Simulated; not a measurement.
## The (100) face of TaRu (slab Ta3Ru4): surface electronic structure

Aim: the bands that angle-resolved photoemission would see on the (100) face of TaRu (slab Ta3Ru4), and the vacuum level. Spin–orbit coupling is left out of the bands unless a step names it.

Program: an electronic-structure code. Level of theory: DFT, LDA, plane-wave PAW, default files, scalar-relativistic. Results are calculated unless marked as measured.

**1. The structure**

The structure is tetragonal, space group P4/mmm (No. 123). Conventional cell: a = 3.053 Å, b = 3.053 Å, c = 3.389 Å, α = 90.00°, β = 90.00°, γ = 90.00°. Nearest to Ta lie 8 Ru at 2.74 Å and 4 Ta at 3.05 Å. Ru has 8 Ta at 2.74 Å and 4 Ru at 3.05 Å nearest. Farther neighbours are not listed.

**2. The crystal that the slab is cut from**

The crystal itself, as given and without relaxation, is the reference for what the surface changes.

File input.yaml:

```yaml
crystal:
  lattice:
    - [3.053, 0.0, 0.0]
    - [0.0, 3.053, 0.0]
    - [0.0, 0.0, 3.389]
  atoms:
    - { symbol: Ta, position: [0.5, 0.5, 0.5] }
    - { symbol: Ru, position: [0.0, 0.0, 0.0] }
kpoints:
  mp_grid: { grid: [14, 14, 12] }
scf:
  occupations: { method: fermi_dirac, width: 0.05 }
  n_extra_bands: 12
hamiltonian:
  xc: lda
  pseudopotentials: { kind: paw }
output:
  forces: true
  stress: true
  efg: { contact_densities: true }
  dos:
    projected: true
    de: 0.05
    e_range: [-30, 12]
    nscf_kmesh: { grid: [18, 18, 16] }
```

The run is started by

```
dft run input.yaml --threads 4 --pin off --max-ram 8192MiB --backend cpu --events-out ev --progress --plain --runs-dir out
```

Numbers of over 12 decimals in the logs are rounded to 6 here.

The program printed:

```text
scf.n_extra_bands = 12 over 15 filled bands (N_el = 29.0): the run solves 27 bands
Ru, Ta: output.efg is read without spin–orbit coupling, which moves field gradients at and beside such atoms by some per cent and up to a factor of two; PAW files take it under magnetization.noncollinear and magnetization.spin_orbit
Engine: dft, aarch64-unknown-linux-gnu
Pseudopotentials: kind: paw
Pseudopotential: Ta, paw, valence charge 13, recommended cutoff 420 eV (normal), Ta.paw
Pseudopotential: Ru, paw, valence charge 16, recommended cutoff 420 eV (normal), Ru.paw
Functional definition: SPW92
  exchange = slater_x
  correlation = pw_c
Crystal: 2 atoms, lattice volume = 31.588 Å³
Basis set: ecut = 420 eV, 643 PW (Γ)
Bands: 27, of which v1, the nominal top of the filled ones, is band 15 counted from 1 (14 counted from 0)
Symmetry: 16 space group operations
Space group: P4/mmm (ITA 123), of the structure as read, at distance tolerance 3.2e-5 Å
k-points: 252 of 2352
Non-local potential: Ta, projectors of the file, l = 0: 3, l = 1: 2, l = 2: 2, l = 3: 1
Non-local potential: Ru, projectors of the file, l = 0: 3, l = 1: 2, l = 2: 2, l = 3: 1
PAW form: soft (Blöchl's): semilocal exchange-correlation on the pseudo side does not see the compensation charge
PAW frozen core: Ta, regenerated for the run's functional, and the local potential with it (the file was generated under x = pbe(κ = 0.804, μ = 0.219515), c = pbe(β = 0.066725))
PAW frozen core: Ru, regenerated for the run's functional, and the local potential with it (the file was generated under x = pbe(κ = 0.804, μ = 0.219515), c = pbe(β = 0.066725))
PAW one-centre angular grid: Ta, 590 points (default); XC on 64 Gauss nodes
PAW one-centre angular grid: Ru, 590 points (default); XC on 64 Gauss nodes
Initial density: superposition of atomic densities (neutral atoms: chi_scale 0, normalization atom), corrected by the library's trained network
Initial wavefunctions: pseudopotential atomic-orbital guess
Functional: x = slater, c = lda
SCF iter   1: F=—  HF=-15441.434368 eV  |F-HF|=—  |Δ(HF+E_count)|=         —  Δρ=9.96e-3  dr2=4.17e-2  ethr=1.77e-3  ⟨swp⟩=5.6  Hψ=31991  notcnv=0  defer=174
preconditioner: auto → none  [metal: Δε(μ)=0.003 eV  Ē_g=13.194 eV  σ=0.050 eV  W_gap=0.02  n_scr=6 (ndim 8)  ℏωp=23.8 eV  f_vac=0.000  D(μ)=1.80/eV (n_scr^D=18)  sad-step TF]
SCF iter   2: F=—  HF=-15441.432249 eV  |F-HF|=—  |Δ(HF+E_count)|=   2.12e-3  Δρ=6.60e-3  dr2=2.15e-2  ethr=1.44e-4  ⟨swp⟩=1.1  Hψ=8849  notcnv=0  defer=552
SCF iter   3: F=—  HF=-15441.429784 eV  |F-HF|=—  |Δ(HF+E_count)|=   2.46e-3  Δρ=1.34e-3  dr2=6.88e-4  ethr=7.40e-5  ⟨swp⟩=1.0  Hψ=5472  notcnv=0  defer=552
SCF iter   4: F=—  HF=-15441.429676 eV  |F-HF|=—  |Δ(HF+E_count)|=   1.08e-4  Δρ=2.91e-4  dr2=9.52e-6  ethr=2.37e-6  ⟨swp⟩=2.3  Hψ=7095  notcnv=0  defer=552
SCF iter   5: F=—  HF=-15441.429677 eV  |F-HF|=—  |Δ(HF+E_count)|=   4.41e-7  Δρ=2.94e-5  dr2=3.69e-7  ethr=3.28e-8  ⟨swp⟩=2.0  Hψ=9077  notcnv=0  defer=552
SCF iter   6: F=-15441.429677 eV  HF=-15441.429677 eV  |F-HF|=9.18e-9  |Δ(HF+E_count)|=   6.54e-8  Δρ=6.43e-6  dr2=1.22e-8  ethr=3.45e-10  ⟨swp⟩=8.2  Hψ=31187  notcnv=0
SCF 1 converged in 6 iterations: F = -15441.429677 eV  dr2 = 1.22e-8
  greatest PAW one-centre occupation: 1.000 electrons in one spin orbital (limit 2), on the Ta atom at site 0 (counted from 0), in its partial waves of l = 0
NSCF: frozen V_eff on 495 k-points
SCF converged after 6 iterations
Free energy (F): -15441.429677 eV
Harris-Foulkes:  -15441.429677 eV  (|F-HF|=9.18e-9)
Internal energy: -15441.414890 eV  (E = F + TS)
E sigma→0 (E₀):  -15441.422284 eV
Entropy (-TS):   -0.014787 eV (-7.393 meV/atom)
Fermi energy:    21.095168 eV
--- Per-component energies (eV) ---
  E_band       = -179.753866
  E_kinetic    = 880.538315
  E_local      = -1935.039396  (includes V_loc(G=0)·N_el)
  E_nonlocal   = 368.547078
  E_hartree    = 646.063111
  E_xc         = -406.446028
  E_vxc        = -443.074500  (∫ρ·V_xc dr)
  E_paw        = -11490.194344  (= ΣΔE_a)
  E_vpaw       = -342.853554  (= ΣTr[D̂ρ^β])
  E_aug_tail   = -0.000076  (compensation charges beyond the density's cutoff)
  E_ewald      = -3505.714138
  E_core_change = 0.830588  (= ΣΔE_core)
  E_smearing   = -0.014787  (= −TS)
  E_closure    = -0.000000  (closes the sum)
  Σ components = -15441.429677   (vs F -15441.429677, Δ=0.00e0)
--- Forces (eV/Å), atoms counted from 1 ---
  atom   1  Ta     0.00000000     0.00000000     0.00000000
  atom   2  Ru     0.00000000     0.00000000     0.00000000
  max |Σ_I F_I| component: 9.86e-30 eV/Å
--- Stress (GPa, compression-positive) ---
      -11.339964       0.000000       0.000000
        0.000000     -11.339964       0.000000
        0.000000       0.000000      -9.290777
  P = ⅓ Tr σ = -10.6569 GPa (-106.569 kbar)
--- PAW observables at the nuclei: V_zz in 10²¹ V/m², potentials from the cell's mean, atoms counted from 1 ---
  atom   1  Ta V_zz =    +1.616891   η = 0.0000   by run symmetry: allowed
            electrostatic potential = -14501.554909 V   contact ρ = 8123785.232325 e/Å³
  atom   2  Ru V_zz =    +1.299198   η = 0.0000   by run symmetry: allowed
            electrostatic potential = -6805.591171 V   contact ρ = 716487.461483 e/Å³
--- Band table (eV; the first three rows and the last of 252) ---
  k-point 0: bands = [... 11 lower, 18.7434, 18.7434, 19.5979, 21.5247, 22.8705, 25.3987, 25.5244, 25.5244, ... 8 higher]
  k-point 1: bands = [... 11 lower, 18.7645, 18.7645, 19.6355, 21.3646, 22.8525, 25.1390, 25.1390, 25.3180, ... 8 higher]
  k-point 2: bands = [... 11 lower, 18.8294, 18.8294, 19.7430, 20.9232, 22.7660, 24.3058, 24.3058, 25.0952, ... 8 higher]
  k-point 251: bands = [... 11 lower, 17.8997, 18.5430, 18.5430, 20.7614, 21.3854, 24.7906, 26.2085, 28.5766, ... 8 higher]
```

It took 6.3 s on 4 threads of Arm Neoverse V2, shared host; peak memory 0.51 GiB; 21 s of CPU time.

Numbers from this step:

```yaml
free_energy: -15441.4297 eV
energy_at_zero_smearing: -15441.4223 eV
smearing_term_ts: 0.01479 eV
fermi_energy: 21.10 eV
symmetry_operations: 16
pressure: -10.66 GPa
zero_of_energy: Fermi level
share_of_occupied_states_in_no_projected_shell: 0.0161 of the occupied states in the window
dos_at_the_fermi_level: 2.050 states/eV/cell
```

The DOS has structure finer than the step of the table below, so its rows give means over 0.5 eV, whole bins alone (the curve runs from -10.1 to 12.0 eV). Peaks (eV: height): total -3.42: 3.87, -2.42: 3.68, 0.68: 2.82, 1.57: 3.54; Ru 4d -4.72: 1.48, -3.42: 2.60, -2.42: 2.40, 0.68: 1.19; Ta 5d -3.42: 1.16, 0.88: 1.53, 1.57: 2.13, 4.08: 1.50; Ta 6s -5.53: 0.367, -2.12: 0.151, 5.58: 0.324, 9.68: 0.293; Ru 5s -5.62: 0.181, -4.72: 0.224, 1.88: 0.211, 9.68: 0.309.

* holds the states left over by the projection beside any projected weight of its own, shared among the starred shells. DOS against E, zero at the Fermi level; means over each step; values in states/eV/cell:

```csv
E (eV),total,Ru 4d,Ta 5d,Ta 6s,Ru 5s,Ta 6p*,Ru 5p*
-9.0,0,0,0,0,0,0,0
-8.5,0.0371,3.2e-5,5.2e-5,0.0192,0.0176,1.6e-4,8.3e-5
-8.0,0.102,4.1e-4,6.0e-4,0.0525,0.0472,9.5e-4,5.1e-4
-7.5,0.154,0.00198,0.00268,0.0780,0.0684,0.00215,0.00118
-7.0,0.215,0.00677,0.00830,0.105,0.0889,0.00362,0.00210
-6.5,0.307,0.0215,0.0230,0.141,0.112,0.00534,0.00338
-6.0,0.787,0.224,0.148,0.252,0.149,0.00799,0.00612
-5.5,1.74,0.707,0.508,0.339,0.166,0.0116,0.0102
-5.0,2.23,1.13,0.727,0.203,0.143,0.0173,0.0101
-4.5,2.51,1.38,0.866,0.0577,0.173,0.0251,0.0110
-4.0,2.04,1.26,0.669,0.0143,0.0591,0.0210,0.0129
-3.5,3.32,2.28,0.933,0.00956,0.0397,0.0356,0.0221
-3.0,2.57,1.73,0.708,0.0272,0.0602,0.0272,0.0183
-2.5,3.49,2.30,0.869,0.0830,0.143,0.0525,0.0404
-2.0,2.41,1.41,0.683,0.127,0.0887,0.0527,0.0481
-1.5,1.40,0.892,0.313,0.0687,0.0499,0.0384,0.0357
-1.0,0.653,0.313,0.219,0.0393,0.0287,0.0272,0.0263
-0.5,1.11,0.538,0.435,0.0374,0.0397,0.0289,0.0288
0.0,2.08,0.819,1.07,0.0598,0.0402,0.0426,0.0452
0.5,2.59,1.06,1.39,0.0467,0.0269,0.0298,0.0337
1.0,2.45,0.890,1.38,0.0348,0.0524,0.0438,0.0468
1.5,2.77,0.850,1.65,0.0214,0.116,0.0660,0.0665
2.0,1.63,0.395,1.02,0.0198,0.134,0.0320,0.0311
2.5,1.05,0.194,0.749,0.0282,0.0492,0.0156,0.0158
3.0,1.31,0.213,0.973,0.0474,0.0400,0.0176,0.0178
3.5,1.72,0.318,1.25,0.0593,0.0454,0.0245,0.0245
4.0,1.84,0.367,1.31,0.0625,0.0432,0.0285,0.0285
4.5,0.848,0.162,0.516,0.0664,0.0411,0.0313,0.0312
5.0,0.479,0.0683,0.205,0.0734,0.0396,0.0465,0.0464
5.5,0.791,0.0531,0.286,0.223,0.0635,0.0825,0.0825
6.0,0.727,0.0456,0.190,0.188,0.0754,0.114,0.114
6.5,0.622,0.0359,0.113,0.142,0.0687,0.131,0.131
7.0,0.561,0.0268,0.0751,0.116,0.0604,0.142,0.142
7.5,0.521,0.0195,0.0521,0.0997,0.0663,0.142,0.142
8.0,0.462,0.0127,0.0363,0.0680,0.0843,0.130,0.130
8.5,0.396,0.00830,0.0272,0.0585,0.0986,0.102,0.102
9.0,0.513,0.0122,0.0266,0.128,0.126,0.110,0.110
9.5,0.966,0.0223,0.0498,0.236,0.245,0.207,0.206
10.0,1.04,0.0215,0.0454,0.229,0.226,0.257,0.257
10.5,0.832,0.0149,0.0309,0.128,0.157,0.251,0.251
11.0,0.701,0.00958,0.0231,0.0567,0.106,0.253,0.253
11.5,0.767,0.00770,0.0252,0.0315,0.110,0.296,0.296
```

Recipe: projected DOS times atomic cross section and asymmetry factor (unpolarised light, 60° from the beam), occupied states only, Fermi edge at 300 K, a Lorentzian width of 0.2 eV growing by 0 eV per eV of binding energy, and a resolution of 0.1 eV. The files freeze Ta 4f, so the spectra stop above those lines. Curves are cut 10 eV under the photon energy, above any shell that the free atom's threshold puts out of reach, or at the lower edge of the window: 10.2 eV at 21.2 eV, 10.2 eV at 150 eV, 10.2 eV at 1486.7 eV, 10.2 eV at 8047.8 eV and 10.2 eV at 9251.7 eV. Matrix elements of the solid and inelastic losses aren't modelled, nor non-dipole terms, which matter above 3 keV.

Share of each shell in the spectrum's area (%), by photon energy:

```csv
shell,21.2 eV,150 eV,1486.7 eV,8047.8 eV,9251.7 eV
Ta 6s,0.0,1.3,1.4,9.2,10.9
Ta 5d,42.0,9.6,32.4,55.3,55.1
Ru 5s,0.0,1.9,1.3,6.4,7.4
Ru 4d,57.8,87.1,64.7,28.3,25.7
```

Cross sections used, in Mb an electron:

```csv
shell,21.2 eV,150 eV,1486.7 eV,8047.8 eV,9251.7 eV
Ta 6s,0.025,0.0056,2.3e-4,1.1e-5,8.5e-6
Ta 5d,5.2,0.0093,0.0012,1.6e-5,1.0e-5
Ru 5s,0.017,0.0090,2.4e-4,8.8e-6,6.5e-6
Ru 4d,3.8,0.047,0.0013,4.3e-6,2.5e-6
```

At this lattice the functional leaves a pressure of -10.7 GPa, which narrows the bands against the functional's own equilibrium. At the Fermi level the DOS is 2.05 states/eV a cell, and on the broadened curves Ta 5d holds 52 % of the total there.

**3. Relaxation**

System of this step: Ta3Ru4. The cell holds 7 atoms: 4 Ru and 3 Ta. Cell: a = 3.053 Å, b = 3.389 Å, c = 22.159 Å, α = 90.0°, β = 90.0°, γ = 90.0°. It derives from TaRu. How the cell was made: not stoichiometric; both faces alike. Regions: L1, 1 atom (1 Ru); L2, 1 atom (1 Ta); L3, 1 atom (1 Ru); mid, 1 atom (1 Ta); rest, 3 atoms (2 Ru and 1 Ta). Vacuum lies along c.

Levels and vacuum steps follow bond lengths, so the atoms are relaxed first. 3 atoms are held to stand for the bulk.

File input.yaml:

```yaml
crystal:
  lattice:
    - [3.053, 0.0, 0.0]
    - [0.0, 3.389, 0.0]
    - [0.0, 0.0, 22.159]
  atoms:
    - { symbol: Ru, position: [1.0, 1.0, 0.706665463] }
    - { symbol: Ta, position: [0.5, 0.5, 0.637776975] }
    - { symbol: Ru, position: [1.0, 1.0, 0.568888488] }
    - { symbol: Ta, position: [0.5, 0.5, 0.5] }
    - { symbol: Ru, position: [1.0, 1.0, 0.431111512] }
    - { symbol: Ta, position: [0.5, 0.5, 0.362223025] }
    - { symbol: Ru, position: [1.0, 1.0, 0.293334537] }
kpoints:
  mp_grid: { grid: [10, 10, 1] }
scf:
  occupations: { method: fermi_dirac, width: 0.05 }
  n_extra_bands: 8
hamiltonian:
  xc: lda
  pseudopotentials: { kind: paw }
output:
  forces: true
  write_potential: true
  volumetric_format: []
relax:
  f_tol: 0.03
  max_steps: 45
  constraints: [{ sites: [2, 3, 4] }]
```

The program printed:

```text
[...]
Crystal: 7 atoms, lattice volume = 229.271 Å³
Basis set: ecut = 420 eV, 4487 PW (Γ)
Bands: 60, of which v1, the nominal top of the filled ones, is band 52 counted from 1 (51 counted from 0)
Symmetry: 8 space group operations
[...]
k-points: 36 of 100
[...]
SCF iter   1: F=—  HF=-52078.232986 eV  |F-HF|=—  |Δ(HF+E_count)|=         —  Δρ=1.11e-2  dr2=5.26e-1  ethr=1.77e-3  ⟨swp⟩=8.8  Hψ=9773  notcnv=0
[...]
SCF iter   6: F=-52078.177166 eV  HF=-52078.177170 eV  |F-HF|=3.49e-6  |Δ(HF+E_count)|=   3.05e-5  Δρ=3.76e-5  dr2=8.07e-6  ethr=2.18e-8  ⟨swp⟩=14.0  Hψ=23411  notcnv=0
SCF 1 converged in 6 iterations: F = -52078.177166 eV  dr2 = 8.07e-6
  Residual-converged pass: ⟨swp⟩=1.0  Hψ=2305  notcnv=0  max |occ|·‖R‖ = 7.1e-9 eV (tolerance 1.0e-8 eV)  dr2=8.07e-6  dr2_onsite=9.28e-8  max |Δocc| = 1.8e-10
[...]
relax step   1: F+E_penalty+E_count = -52078.17716635 eV  Δ(F+E_penalty+E_count) = +0.000e0 eV  max|allowed force component| = 3.178e0 eV/Å  Δτ_max = 0.0000 Å  (6 SCF iters, dr2 threshold 2.25e-5 eV, accepted)
[...]
iter 1 solved again at ethr=7.51e-4 eV; its pass at ethr=3.10e-3 eV (dr2=7.74e-1 eV) is discarded
[...]
SCF iter   6: F=-52079.435626 eV  HF=-52079.435626 eV  |F-HF|=1.16e-7  |Δ(HF+E_count)|=   3.38e-6  Δρ=5.35e-5  dr2=1.11e-5  ethr=9.71e-8  ⟨swp⟩=12.9  Hψ=22331  notcnv=0
SCF 2 converged in 6 iterations: F = -52079.435626 eV  dr2 = 1.11e-5
[...]
relax step   2: F+E_penalty+E_count = -52079.43562567 eV  Δ(F+E_penalty+E_count) = -1.258e0 eV  max|allowed force component| = 9.703e-1 eV/Å  Δτ_max = 0.1949 Å  (6 SCF iters, dr2 threshold 1.00e-4 eV, accepted)
SCF iter   1: F=—  HF=-52079.734442 eV  |F-HF|=—  |Δ(HF+E_count)|=         —  Δρ=2.40e-2  dr2=5.43e0  ethr=3.10e-3  ⟨swp⟩=5.9  Hψ=5456  notcnv=0  defer=2
[...]
SCF iter   6: F=-52079.447491 eV  HF=-52079.447497 eV  |F-HF|=5.35e-6  |Δ(HF+E_count)|=   5.73e-5  Δρ=9.37e-5  dr2=3.42e-5  ethr=5.71e-8  ⟨swp⟩=13.2  Hψ=22675  notcnv=0
SCF 3 converged in 6 iterations: F = -52079.447491 eV  dr2 = 3.42e-5
relax step   3: F+E_penalty+E_count = -52079.44749118 eV  Δ(F+E_penalty+E_count) = -1.187e-2 eV  max|allowed force component| = 5.995e-1 eV/Å  Δτ_max = 0.1807 Å  (6 SCF iters, dr2 threshold 5.88e-5 eV, accepted)
[...]
relax step   4: F+E_penalty+E_count = -52079.52205681 eV  Δ(F+E_penalty+E_count) = -7.457e-2 eV  max|allowed force component| = 1.646e-1 eV/Å  Δτ_max = 0.0688 Å  (6 SCF iters, dr2 threshold 3.35e-5 eV, accepted)
[...]
relax step   5: F+E_penalty+E_count = -52079.52410240 eV  Δ(F+E_penalty+E_count) = -2.046e-3 eV  max|allowed force component| = 1.025e-2 eV/Å  Δτ_max = 0.0136 Å  (5 SCF iters, dr2 threshold 2.04e-6 eV, accepted)
[...]
SCF iter   3: F=-52079.524103 eV  HF=-52079.524103 eV  |F-HF|=3.92e-8  |Δ(HF+E_count)|=   1.86e-7  Δρ=4.54e-6  dr2=8.32e-8  ethr=9.71e-11  ⟨swp⟩=10.4  Hψ=18925  notcnv=0
SCF 6 converged in 3 iterations: F = -52079.524103 eV  dr2 = 8.32e-8
relax step   6: F+E_penalty+E_count = -52079.52410320 eV  Δ(F+E_penalty+E_count) = -7.985e-7 eV  max|allowed force component| = 1.020e-2 eV/Å  Δτ_max = 0.0000 Å  (3 SCF iters, accepted)
NSCF: frozen V_eff on 36 k-points
the search or the solves at the SCF's close seem to have found levels that the self-consistency loop had missed (the run counts 1). By its estimate they hold under 1e-12 electrons; where the run keeps them, the occupations were computed again with them
WARN: The output density's exchange-correlation potential varies sharply where the density is thin. Do not read a vacuum level from v_tot or v_xc, or from such a field of the output density. On a cell that repeats whose density bears no net charge and no dipole along the vacuum's axis use v_es (v_loc + v_h of the components); under efield.dipole_correction with no amplitude use v_es + v_field, which holds any externa [...]
SCF converged after 3 iterations
Free energy (F): -52079.524103 eV
[...]
Internal energy: -52079.482896 eV  (E = F + TS)
E sigma→0 (E₀):  -52079.503500 eV
Entropy (-TS):   -0.041207 eV (-5.887 meV/atom)
Fermi energy:    7.797532 eV
[...]
--- Forces (eV/Å), atoms counted from 1 ---
  atom   1  Ru    -0.00000000     0.00000000    -0.00676174
  atom   2  Ta     0.00000000    -0.00000000     0.01020457
  atom   3  Ru     0.00000000    -0.00000000    -0.62342493
  atom   4  Ta    -0.00000000     0.00000000     0.00000000
  atom   5  Ru    -0.00000000     0.00000000     0.62342493
  atom   6  Ta    -0.00000000     0.00000000    -0.01020457
  atom   7  Ru     0.00000000    -0.00000000     0.00676174
  max |Σ_I F_I| component: 8.67e-19 eV/Å
--- Band table (eV; the first three rows and the last of 36) ---
  k-point 0: bands = [... 48 lower, 6.7892, 7.0281, 7.0703, 7.1834, 7.2462, 7.3202, 7.6429, 8.6453, ... 4 higher]
  k-point 1: bands = [... 48 lower, 6.3933, 7.0517, 7.0574, 7.4238, 7.4861, 7.5322, 7.7980, 8.4727, ... 4 higher]
  k-point 2: bands = [... 48 lower, 6.4923, 7.0302, 7.0536, 7.7260, 7.9928, 8.1302, 8.1682, 8.2927, ... 4 higher]
  k-point 35: bands = [... 48 lower, 6.8887, 7.4236, 7.5608, 8.3182, 8.3993, 8.4285, 8.4297, 8.8715, ... 4 higher]
--- Relaxed structure (6 steps of the walk, 6 accepted, 0 SCFs on fresh bases) ---
  F+E_penalty+E_count = -52079.52410320 eV   max|allowed force component| = 1.020e-2 eV/Å
  atoms:
    - { symbol: Ru, position: [1.0, 1.000000, 0.693433] }
    - { symbol: Ta, position: [0.5, 0.500000, 0.641559] }
    - { symbol: Ru, position: [1.0, 1.000000, 0.568888488] }
    - { symbol: Ta, position: [0.5, 0.500000, 0.5] }
    - { symbol: Ru, position: [1.0, 1.000000, 0.431112] }
    - { symbol: Ta, position: [0.5, 0.500000, 0.358441] }
    - { symbol: Ru, position: [1.0, 1.000000, 0.306567] }
```

Elapsed: 28 s, on 4 threads; peak memory 0.8 GiB; 1.8 min of CPU time.

Relaxation path:

```csv
step,energy less that of the first step (eV),largest force component (eV/Å)
1,0.0000,3.1777
2,-1.2585,0.9703
3,-1.2703,0.5995
4,-1.3449,0.1646
5,-1.3469,0.0103
6,-1.3469,0.0102
```

The run keeps the 8 symmetry operations that it works with, so distortions that break them were not tested.

The atoms that moved most (Å):

```csv
atom,dx,dy,dz,length
Ru7,0.000,0.000,0.293,0.293
Ru1,0.000,0.000,-0.293,0.293
Ta2,0.000,0.000,0.084,0.084
Ta6,0.000,0.000,-0.084,0.084
```

The relaxed structure:

```cif
data_structure
_symmetry_space_group_name_H-M 'P 1'
_symmetry_Int_Tables_number 1
_cell_length_a 3.0530
_cell_length_b 3.3890
_cell_length_c 22.1590
_cell_angle_alpha 90.000
_cell_angle_beta 90.000
_cell_angle_gamma 90.000
_cell_volume 229.27
loop_
_atom_site_label
_atom_site_type_symbol
_atom_site_fract_x
_atom_site_fract_y
_atom_site_fract_z
_atom_site_occupancy
Ru1 Ru 0.00000 0.00000 0.69343 1
Ta2 Ta 0.50000 0.50000 0.64156 1
Ru3 Ru 0.00000 0.00000 0.56889 1
Ta4 Ta 0.50000 0.50000 0.50000 1
Ru5 Ru 0.00000 0.00000 0.43111 1
Ta6 Ta 0.50000 0.50000 0.35844 1
Ru7 Ru 0.00000 0.00000 0.30657 1
```

Numbers from this step:

```
free energy               : -52079.5241 eV
energy at zero smearing   : -52079.5035 eV
smearing term TS          : 0.04121 eV
Fermi energy              : 7.798 eV
symmetry operations       : 8
work function, upper face : 4.388 eV
work function, lower face : 4.388 eV
```

The relaxation ends 192 meV an atom lower, with a largest force component of 0.010 eV/Å on the free atoms.

(Part 1 of 3 ends here.)

[Logs are printed without paths, hosts, clocks, repeated set-up lines and the standing remarks that a program may print on its own settings, such as how far it seeks lower states.]

[Hosts, paths, dates, database ids (printed as entryN), source tags and the programs' standing remarks are cut or masked in the printed files.]

[Maps of the electrostatic potential energy from the program leave out the sawtooth potential of an applied field or a dipole correction, so their vacuum need not be flat; work functions include it.]
